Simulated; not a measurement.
# Te2Mo (layers cut from the bulk crystal): band gap by G0W0 on PBEsol, part 2 of 2

Wanted: the gap of Te2Mo (layers cut from the bulk crystal) with a many-body correction, and the time that it takes.

PBEsol, then G0W0 on it, plane waves, PAW. Known limits of the many-body steps: finite bands, screening cutoff and k mesh; no spin-orbit coupling in G0W0.

So far. Step 2 (Relaxing the structure): The program's warnings for this run: band table not solved further. Step 3 (Bands along the symmetry lines): Over mesh and path the gap is 0.551 eV, from k = (0.083, 0.000, 0.000) to k = (0.222, 0.222, 0.000). The least direct gap found is 0.994 eV, at k = (0.333, 0.333, 0.000).

In doubt: masses and optical values from hybrid runs of this build are listed as unsure (in some of the runs), which bears on the screening that GW takes from such a start.

## (4) G0W0 on the 9×9×1 mesh

G0W0 replaces the xc potential by a self-energy built once from the orbitals of the start. Levels are corrected in the window of bands that the input names, at points of the mesh.

This step: G0W0 on PBEsol, plane waves, PAW.

File input.yaml:

```yaml
crystal:
  lattice:
    - [3.4364759577, 0.0, 0.0]
    - [-1.7182379789, 2.9760754789, 0.0]
    - [0.0, 0.0, 70.5]
  atoms:
    - { symbol: Te, position: [0.3333333333, 0.6666666667, 0.3323886752] }
    - { symbol: Mo, position: [0.6666666667, 0.3333333333, 0.3581347587] }
    - { symbol: Te, position: [0.3333333333, 0.6666666667, 0.3839389242] }
    - { symbol: Te, position: [0.6666666667, 0.3333333333, 0.4270085572] }
    - { symbol: Mo, position: [0.3333333333, 0.6666666667, 0.4527494713] }
    - { symbol: Te, position: [0.6666666667, 0.3333333333, 0.4784922028] }
    - { symbol: Te, position: [0.3333333333, 0.6666666667, 0.5215077972] }
    - { symbol: Mo, position: [0.6666666667, 0.3333333333, 0.5472505287] }
    - { symbol: Te, position: [0.3333333333, 0.6666666667, 0.5729914428] }
    - { symbol: Te, position: [0.6666666667, 0.3333333333, 0.6160610758] }
    - { symbol: Mo, position: [0.3333333333, 0.6666666667, 0.6418652413] }
    - { symbol: Te, position: [0.6666666667, 0.3333333333, 0.6676113248] }
  periodic: [true, true, false]
kpoints:
  mp_grid: { grid: [9, 9, 1] }
hamiltonian:
  xc: pbesol
scf:
  occupations: { method: fixed }
  convergence: { dr2_threshold: 1.0e-10 }
gw:
  n_empty_bands: 1637
  ecut_chi: 100.0
  qp_bands: [v2, c2]
  qp_kpoints: band_edges
  screening: { model: contour_deformation }
```

On the command line:

```console
> dft run input.yaml --threads 32 --pin off --max-ram 129024MiB --backend cuda --events-out ev --progress --plain --runs-dir out --devices 1 --max-vram 157GiB  # rebuilt from the run's record
```

Numbers of over 12 decimals in the logs are rounded to 6 here.

The log of the run:

```text
GPUs: using 1 of 1 available (devices: 1).
[...]
Crystal: 12 atoms, lattice volume = 721.018 Å³
Basis set: ecut = 420 eV, 13999 PW (Γ)
Bands: 111, of which v1, the nominal top of the filled ones, is band 92 counted from 1 (91 counted from 0)
Symmetry: 12 space group operations
[...]
k-points: 12 of 81
[...]
SCF iter   1: F=—  HF=-74805.159963 eV  |F-HF|=—  |Δ(HF+E_count)|=         —  Δρ=3.89e-3  dr2=2.04e-1  ethr=1.77e-3  ⟨swp⟩=7.6  Hψ=5897  notcnv=0  defer=190
[...]
SCF iter   6: F=—  HF=-74805.148274 eV  |F-HF|=—  |Δ(HF+E_count)|=   4.32e-5  Δρ=1.03e-4  dr2=4.49e-4  ethr=1.76e-7  ⟨swp⟩=4.0  Hψ=2905  notcnv=0  defer=200
[...]
SCF iter  14: F=—  HF=-74805.148246 eV  |F-HF|=—  |Δ(HF+E_count)|=  9.75e-10  Δρ=2.74e-7  dr2=2.33e-9  ethr=5.09e-12  ⟨swp⟩=3.4  Hψ=2064  notcnv=0  defer=191
[...]
SCF iter  16: F=-74805.148246 eV  HF=-74805.148246 eV  |F-HF|=7.13e-10  |Δ(HF+E_count)|=  3.49e-10  Δρ=5.71e-8  dr2=5.49e-11  ethr=1.00e-12  ⟨swp⟩=24.0  Hψ=8660  notcnv=0
SCF 1 converged in 16 iterations: F = -74805.148246 eV  dr2 = 5.49e-11
[...]
the band table was solved once the SCF had ended and its energy, with any forces and stress, was formed, with the checks that follow a solve (7109 applications of the Hamiltonian). They found nothing against the state; the energy, forces and stress were not computed again (output.eigenvalues in the input reference)
[...]
G₀W₀ screening: q 1/12
[... further progress lines ...]
[...]
SCF converged after 16 iterations
Free energy (F): -74805.148246 eV
[...]
Internal energy: -74805.148246 eV  (E = F + TS)
E sigma→0 (E₀):  -74805.148246 eV
Fermi energy:    -4.579151 eV
[...]
--- Band table (eV; the first three rows and the last of 12) ---
[... rows of the band table ...]
  ° read free of the cell's end (the report's vacuum.weakly_bound_levels)
--- G₀W₀: contour deformation, 8 samples at zero and on the imaginary axis and 2 off it, 81 q-points, 1637 empty bands' worth ---
  eigenvalues of the whole cell's RPA ε∞ on this k-mesh (on a slab, of 1 + 4πα/V) = 1.3519, 8.3836, 8.3836; static W/v taken at q = 0 is 0.209149
  bands read: the sum over 1729 bands ends inside a degenerate multiplet in 1 slot, whose members it reads at an even weight; the widest, k=11: bands 1729 to 1730 (counted from 1) at 1/2 each
  gw.qp_kpoints: band_edges: 11 of 12 stored k-points solved, in 1 pass; an edge of the gap read off the rows below is read off those points alone
    valence top: of the k-points left out ik 2 came nearest to being solved in a further pass, in band 92 (counted from 1, as in the quasiparticle table): it holds the edge there only if its correction is more favourable than any solved in that band by at least 0.662 eV; those differ by 0.343 eV
    conduction bottom: of the k-points left out ik 2 came nearest to being solved in a further pass, in band 93 (counted from 1, as in the quasiparticle table): it holds the edge there only if its correction is more favourable than any solved in that band by at least 0.592 eV; those differ by 0.249 eV
    ik  band        ε_KS         Σx   Σc(E_QP)       V_xc       Z   E_QP_lin       E_QP  E_QP is
     0    91     -4.5872   -18.0681     0.3387   -17.7261  0.7391    -4.5905    -4.5905  root
     0    92     -4.5792   -18.2392     0.3093   -17.9581  0.7397    -4.5510    -4.5510  root
     0    93     -1.6338   -12.7204    -4.0592   -17.0529  0.7302    -1.3584    -1.3605  root
     0    94     -1.6338   -12.7204    -4.0592   -17.0529  0.7302    -1.3584    -1.3605  root
     1    91     -4.7162   -17.8044     0.4709   -17.2822  0.7438    -4.7675    -4.7674  root
     1    92     -4.5798   -16.9029     0.6215   -16.0976  0.7606    -4.7642    -4.7636  root
     1    93     -2.2105   -12.9986    -4.0595   -17.3613  0.7230    -1.9042    -1.9073  root
     1    94     -2.2024   -13.0414    -4.0290   -17.4073  0.7301    -1.8618    -1.8654  root
     3    91     -5.3299   -18.2049     0.8746   -17.2932  0.7274    -5.3670    -5.3670  root
     3    92     -5.2800   -18.3190     0.8134   -17.4947  0.7303    -5.2910    -5.2910  root
     3    93     -3.5378   -14.2187    -3.9110   -18.5535  0.7216    -3.1093    -3.1141  root
     3    94     -3.4050   -14.0582    -3.9840   -18.4695  0.7173    -2.9720    -2.9777  root
     4    91     -4.9675   -17.0160     0.7513   -16.1008  0.7478    -5.1320    -5.1314  root
     4    92     -4.8589   -17.1871     0.6716   -16.3816  0.7513    -4.9930    -4.9927  root
     4    93     -3.2702   -16.0949    -4.1246   -20.7422  0.7020    -2.7385    -2.7476  root
     4    94     -3.2421   -14.6546    -4.2598   -19.3826  0.7093    -2.7664    -2.7740  root
     5    91     -5.1392   -17.6011     0.7291   -16.7858  0.7412    -5.2256    -5.2253  root
     5    92     -4.9669   -16.9430     0.7551   -16.0100  0.7564    -5.1455    -5.1449  root
     5    93     -3.1251   -13.1366    -3.6906   -17.1330  0.7348    -2.8168    -2.8193  root
     5    94     -3.0219   -13.1528    -3.7545   -17.2375  0.7310    -2.6886    -2.6917  root
     6    91     -5.3726   -18.8272     0.8571   -18.0224  0.7164    -5.3204    -5.3203  root
     6    92     -5.3310   -18.8520     0.8167   -18.0976  0.7202    -5.2688    -5.2687  root
     6    93     -3.8650   -13.6042    -3.4296   -17.3846  0.7357    -3.5118    -3.5142  root
     6    94     -3.6762   -13.5775    -3.5331   -17.4795  0.7317    -3.3042    -3.3073  root
     7    91     -5.1574   -17.7662     0.6932   -17.0487  0.7272    -5.1817    -5.1817  root
     7    92     -5.0860   -17.8367     0.6531   -17.1668  0.7326    -5.1028    -5.1028  root
     7    93     -3.7200   -14.4177    -3.7019   -18.5484  0.7238    -3.2870    -3.2912  root
     7    94     -3.5495   -14.3045    -3.7778   -18.5113  0.7202    -3.1157    -3.1206  root
     8    91     -5.0297   -17.2454     0.5693   -16.6319  0.7313    -5.0740    -5.0740  root
     8    92     -4.9275   -17.4537     0.5034   -16.9273  0.7359    -4.9505    -4.9505  root
     8    93     -3.3079   -15.6506    -4.1324   -20.2837  0.7051    -2.7991    -2.8073  root
     8    94     -3.2593   -15.6833    -4.1598   -20.3497  0.7008    -2.7438    -2.7528  root
     9    91     -5.2326   -18.3415     0.6563   -17.7462  0.7155    -5.1716    -5.1715  root
     9    92     -5.1597   -18.3981     0.6163   -17.8487  0.7210    -5.0928    -5.0927  root
     9    93     -3.9812   -13.9445    -3.4159   -17.7393  0.7326    -3.5995    -3.6022  root
     9    94     -3.7626   -13.9148    -3.5207   -17.8269  0.7297    -3.3678    -3.3712  root
    10    91     -5.0543   -17.8824     0.3861   -17.5777  0.7166    -4.9729    -4.9727  root
    10    92     -4.9543   -18.0935     0.3056   -17.8946  0.7204    -4.8478    -4.8476  root
    10    93     -3.5616   -14.8580    -3.8522   -19.1560  0.7173    -3.1105    -3.1157  root
    10    94     -3.4751   -12.9939    -3.6480   -17.0149  0.7429    -3.0990    -3.1021  root
    11    91     -4.8905   -17.9169     0.1751   -17.8611  0.7154    -4.7715    -4.7712  root
    11    92     -4.7656   -18.2502     0.0801   -18.3290  0.7177    -4.6070    -4.6066  root
    11    93     -3.7700   -12.8602    -3.4823   -16.7018  0.7459    -3.4082    -3.4107  root
    11    94     -3.5542   -15.4254    -3.9721   -19.8766  0.7116    -3.0690    -3.0752  root
```

The job ended after 4.5 min (1 × NVIDIA GB200 with 32 threads of Arm Neoverse V2, shared host; peak memory 13 GiB; 13 min of CPU time).

Numbers from this step:

* bands summed: 1729
* plane waves in the screening matrix: 1621
* q-points in the mesh: 81
* G0W0 gap over the corrected points: 0.9488 eV
* k of the valence top: 0, 0, 0
* k of the conduction bottom: 0.2222, 0.2222, 0
* starting gap on the mesh: 0.5980 eV
* Z at the valence top: 0.7397
* Z at the conduction bottom: 0.7326
* least direct G0W0 gap over the corrected points: 1.196 eV

Over 11 of 12 irreducible mesh points the G0W0 gap is 0.949 eV, from k = Γ to k = (0.222, 0.222, 0.000). The PBEsol gap of this run on the mesh is 0.598 eV. The two states that bound the G0W0 gap lie that far apart at the start, so the correction of the gap is 0.949 − 0.598 = +0.351 eV. The start of this run differs from the step before in mesh (6×6×1 and 9×9×1).

Labels follow the order of the start: v1 is the top filled band, c1 the lowest empty one; levels that stay degenerate share a row, the window can cut a multiplet, doubted levels are not marked in this list, bands outside the window were not corrected, and the list may be a part of the corrected levels. Levels before and after the correction, in eV, zero at the valence-band top of each column:

```
           conduction bottom  valence top
Kohn-Sham               0.60         0.00
     G0W0               0.95         0.00
```

```
                        level  occupation  energy (eV)
Kohn-Sham                Γ v2           2       -0.008
Kohn-Sham                Γ v1           2        0.000
Kohn-Sham             Γ c1-c2           0        2.945
Kohn-Sham  (0.222 0.222 0) v2           2       -0.653
Kohn-Sham  (0.222 0.222 0) v1           2       -0.581
Kohn-Sham  (0.222 0.222 0) c1           0        0.598
Kohn-Sham  (0.222 0.222 0) c2           0        0.817
     G0W0                Γ v2           2       -0.039
     G0W0                Γ v1           2        0.000
     G0W0             Γ c1-c2           0        3.190
     G0W0  (0.222 0.222 0) v2           2       -0.621
     G0W0  (0.222 0.222 0) v1           2       -0.542
     G0W0  (0.222 0.222 0) c1           0        0.949
     G0W0  (0.222 0.222 0) c2           0        1.180
```

The parts of the quasiparticle energy for the two states that bound the G0W0 gap, in eV on the run's own scale (QP = start + Σx + Σc − Vxc, with Σc at the quasiparticle energy):

```
             edge                      k  band   start       Σx      Σc      Vxc      Z      QP
      valence top                      Γ    92  −4.579  −18.239   0.309  −17.958  0.740  −4.551
conduction bottom  (0.222, 0.222, 0.000)    93  −3.981  −13.944  −3.416  −17.739  0.733  −3.602
```

## (5) Spin-orbit coupling

This run has two-component orbitals with spin-orbit coupling.

This step: DFT, PBEsol with spin-orbit coupling, plane waves, PAW.

input.yaml, as its differences from that of step 4:

```diff
@@ -20,3 +20,11 @@
 kpoints:
-  mp_grid: { grid: [9, 9, 1] }
+  mp_grid: { grid: [6, 6, 1] }
+  band_path:
+    path:
+      - [0.0, 0.0, 0.0]
+      - [0.5, 0.0, 0.0]
+      - [0.3333333333, 0.3333333333, 0.0]
+      - [0.0833333333, 0.0, 0.0]
+      - [0.2222222222, 0.2222222222, 0.0]
+    npoints: 1
 hamiltonian:
@@ -24,9 +32,10 @@
 scf:
-  occupations: { method: fixed }
-  convergence: { dr2_threshold: 1.0e-10 }
-gw:
-  n_empty_bands: 1637
-  ecut_chi: 100.0
-  qp_bands: [v2, c2]
-  qp_kpoints: band_edges
-  screening: { model: contour_deformation }
+  occupations: { method: fermi_dirac, width: 0.02 }
+  n_extra_bands: 16
+magnetization:
+  noncollinear: true
+  spin_orbit: true
+output:
+  eigenvalues: true
+  forces: true
+  stress: true
```

The log of the run:

```text
[...]
GPUs: using 1 of 1 available (devices: 1).
[...]
non-collinear run that drives no moment, with spin-orbit: no starting moment large enough to seed its density (crystal.atoms[].spin), no starting occupations that ask for one, no magnetisation constraint and no magnetic field, so the semilocal B_xc is pinned to zero
[...]
GPU FFT provider: cuFFT
GPU libraries: cuBLAS 13.8.1, cuFFT 12.4.0, cuSOLVER 12.3.2
[...]
Crystal: 12 atoms, lattice volume = 721.018 Å³
Basis set: ecut = 420 eV, 13999 PW (Γ), exchange–correlation on 48×48×960 points (8 copies of the dense FFT grid, shifted against one another)
Bands: 200, of which v1, the nominal top of the filled ones, is band 184 counted from 1 (183 counted from 0)
Symmetry: 12 space group operations + 12 with time reversal
[...]
k-points: 7 of 36
Projection manifold: j_resolved (fully-relativistic pseudo-atomic orbitals)
[...]
GPU buffer pool allocated for 276480 grid points (all kernels)
[...]
SCF iter   1: F=—  HF=-74833.721138 eV  |F-HF|=—  |Δ(HF+E_count)|=         —  Δρ=3.12e-2  dr2=9.18e0  dr2_m=0.00e0 (ungated)  ethr=3.10e-3  |M|=0.00e0 ∫|m|=0.00e0 μB  |m|>n=0.0e0 m-floor=0.0e0 τ_xc=0.0e0  β_m=0.30  ⟨swp⟩=11.6  Hψ=4854  notcnv=0
[...]
spin=Noncollinear: Resta preconditioning applied to the charge; magnetization (m_x, m_y, m_z) channels mix plain (no charge-response kernel on spin).
[...]
site 6: m = (+0.0000, +0.0000, +0.0000) μB, |m| = 0.0000 μB  (R = 1.11 Å)
  site 7: m = (+0.0000, +0.0000, +0.0000) μB, |m| = 0.0000 μB  (R = 1.11 Å)
  site 8: m = (+0.0000, +0.0000, +0.0000) μB, |m| = 0.0000 μB  (R = 1.11 Å)
  site 9: m = (+0.0000, +0.0000, +0.0000) μB, |m| = 0.0000 μB  (R = 1.11 Å)
  site 10: m = (+0.0000, +0.0000, +0.0000) μB, |m| = 0.0000 μB  (R = 1.11 Å)
  site 11: m = (+0.0000, +0.0000, +0.0000) μB, |m| = 0.0000 μB  (R = 1.11 Å)
Free energy (F): -74830.926908 eV
[...]
Internal energy: -74830.926908 eV  (E = F + TS)
E sigma→0 (E₀):  -74830.926908 eV
Entropy (-TS):   -0.000000 eV (-0.000 meV/atom)
Fermi energy:    -4.246009 eV
[...]
--- Forces (eV/Å), atoms counted from 1 ---
  atom   1  Te     0.00000000    -0.00000000    -0.13155472
  atom   2  Mo     0.00000000     0.00000000    -0.08616861
  atom   3  Te     0.00000000    -0.00000000    -0.03345901
  atom   4  Te    -0.00000000     0.00000000    -0.00276132
  atom   5  Mo     0.00000000    -0.00000000    -0.00477437
  atom   6  Te    -0.00000000     0.00000000    -0.00508023
  atom   7  Te     0.00000000    -0.00000000     0.00508023
  atom   8  Mo    -0.00000000     0.00000000     0.00477437
  atom   9  Te     0.00000000    -0.00000000     0.00276132
  atom  10  Te     0.00000000     0.00000000     0.03345901
  atom  11  Mo    -0.00000000    -0.00000000     0.08616861
  atom  12  Te    -0.00000000     0.00000000     0.13155472
  max |Σ_I F_I| component: 5.20e-18 eV/Å
--- 2D stress c σ (N/m, compression-positive) ---
       10.218224       0.000000       0.000000
        0.000000      10.218224       0.000000
        0.000000       0.000000       0.000000
  P = ½ c Tr σ = 10.2182 N/m
--- Band table (eV; the first three rows and the last of 7) ---
[... rows of the band table ...]
  ° read free of the cell's end (the report's vacuum.weakly_bound_levels)
[key lines of the parts left out:]
SCF converged after 14 iterations
Magnetization: |M| = 0.0000 μB,  M = (+0.0000, +0.0000, +0.0000) μB
```

Wall time 3.2 s (1 × NVIDIA GB200 with 32 threads); peak memory 2 GiB.

Numbers from this step:

```
gap                             : 0.5903 eV
valence top at                  : Γ
conduction bottom at            : k = (0.222, 0.222, 0.000)
least direct gap                : 0.9488 eV
cell height                     : 70.5 Å
thickness between outer atoms   : 23.63 Å
ionisation potential (top face) : 4.547 eV
electron affinity (top face)    : 3.957 eV
```

Over mesh and listed points the gap is 0.590 eV, from k = Γ to k = (0.222, 0.222, 0.000). The least direct gap found is 0.949 eV, at k = (0.333, 0.333, 0.000). PBEsol+SOC against PBEsol: 0.590 − 0.551 = +0.039 eV. Mesh, set of files and cutoff are the same, but the valence top lies at another k point, so this need not be the shift of one pair of states. The spin-orbit run sees mesh and listed points alone, so its gap is an upper bound: the coupling can move an edge off these points, and the change over the zone, its sign included where it is small, is not known.

## (6) The runs together

Each gap is the least one over the points named; times are wall times on shared hosts, not benchmarks. A G0W0 time includes the run's own self-consistent start. Runs with listed points see these and the mesh alone, so an edge that moves elsewhere is missed. Rows marked * are further runs, not shown as steps, whose inputs differ from the G0W0 step on the same start in the columns given; solver thresholds can differ too.

```
       level   mesh       files, cutoff  bands summed, screening                            points  gap (eV)            valence top      conduction bottom  least direct gap (eV)     time
      PBEsol  6×6×1  soft_2 PAW, 420 eV                        -                     mesh and path     0.551  (0.083, 0.000, 0.000)  (0.222, 0.222, 0.000)                  0.994      2 s
  PBEsol+SOC  6×6×1  soft_2 PAW, 420 eV                        -            mesh and listed points     0.590                      Γ  (0.222, 0.222, 0.000)                  0.949    3.2 s
G0W0@PBEsol*  9×9×1  soft_2 PAW, 420 eV               759, 55 eV  11 of 12 irreducible mesh points     0.874                      Γ  (0.222, 0.222, 0.000)                  1.146     77 s
 G0W0@PBEsol  9×9×1  soft_2 PAW, 420 eV             1729, 100 eV  11 of 12 irreducible mesh points     0.949                      Γ  (0.222, 0.222, 0.000)                  1.196  4.5 min
```

## (7) What came out

| Quantity | Value |
| --- | --- |
| PBEsol gap over mesh and path | 0.551 eV, from k = (0.083, 0.000, 0.000) to k = (0.222, 0.222, 0.000) |
| G0W0@PBEsol gap over 11 of 12 irreducible mesh points | 0.949 eV, from k = Γ to k = (0.222, 0.222, 0.000) |
| PBEsol+SOC gap over mesh and listed points | 0.590 eV |
| GW settings | 9×9×1 mesh, 1637 empty bands, screening to 100 eV |
| known limits | finite bands, screening cutoff and k mesh; no spin-orbit coupling in G0W0 |

**Reading.** Over 11 of 12 irreducible mesh points the G0W0 gap is 0.949 eV, from k = Γ to k = (0.222, 0.222, 0.000). The PBEsol gap of this run on the mesh is 0.598 eV. The two states that bound the G0W0 gap lie that far apart at the start, so the correction of the gap is 0.949 − 0.598 = +0.351 eV. The valence state moves by −4.551 − (−4.579) = +0.028 eV and the conduction state by −3.602 − (−3.981) = +0.379 eV, on the run's own scale; with 759 bands the edge states move by +0.353 and +0.629 eV, so the split between the edges depends on the bands and cutoff. Over mesh and path, PBEsol puts the valence top at k = (0.083, 0.000, 0.000), where no G0W0 correction was computed. The G0W0 gap over the whole zone is therefore not known from this run; at its settings it can only be equal to or under the 0.949 eV found, and no correction is carried over from another point. For the start itself the gap is 0.551 eV over mesh and path and 0.598 eV on the mesh of the G0W0 run, in runs that differ in mesh (6×6×1 and 9×9×1). From 759 bands and 55 eV to 1729 bands and 100 eV the gap moves by 0.949 − 0.874 = +0.075 eV; bands and screening cutoff rise together, so their parts are not told apart. Two runs can't test a law of convergence, so the limit is not known. G0W0 on other starts in this series, not shown as steps and not all at these settings: 0.981 eV on HSE06 (9×9×1, soft_2 PAW, 852 bands, 60 eV). PBEsol+SOC against PBEsol: 0.590 − 0.551 = +0.039 eV. Mesh, set of files and cutoff are the same, but the valence top lies at another k point, so this need not be the shift of one pair of states. The spin-orbit run sees mesh and listed points alone, so its gap is an upper bound: the coupling can move an edge off these points, and the change over the zone, its sign included where it is small, is not known. What spin-orbit coupling does to the G0W0 levels was not computed, so no sum with the G0W0 gap is formed. For the further run with 759 bands on the 9×9×1 mesh, the program warns: eigensolver not converged. The G0W0 runs are scalar-relativistic. No pair of G0W0 runs that differ in the mesh alone is shown (9×9×1 is a supercell whose nearest images lie 31 Å apart), so the error from the mesh is not known here. G0W0 is shown with one set of atomic data (soft_2 PAW), so the error from the files is not known here.

[Paths, hosts, dates, memory and timing lines, banners, echoed tables and standing remarks are left out of the program output.]

[Logs are printed without paths, hosts, clocks, repeated set-up lines and the standing remarks that a program may print on its own settings, such as how far it seeks lower states.]

[Runs of the session that timed out or met a known fault of the program may be left out.]

[Cells called generated may have been cut or substituted from an entry of the Crystallography Open Database or the Materials Project.]

[Hosts, paths, dates, database ids (printed as entryN), source tags and the programs' standing remarks are cut or masked in the printed files.]
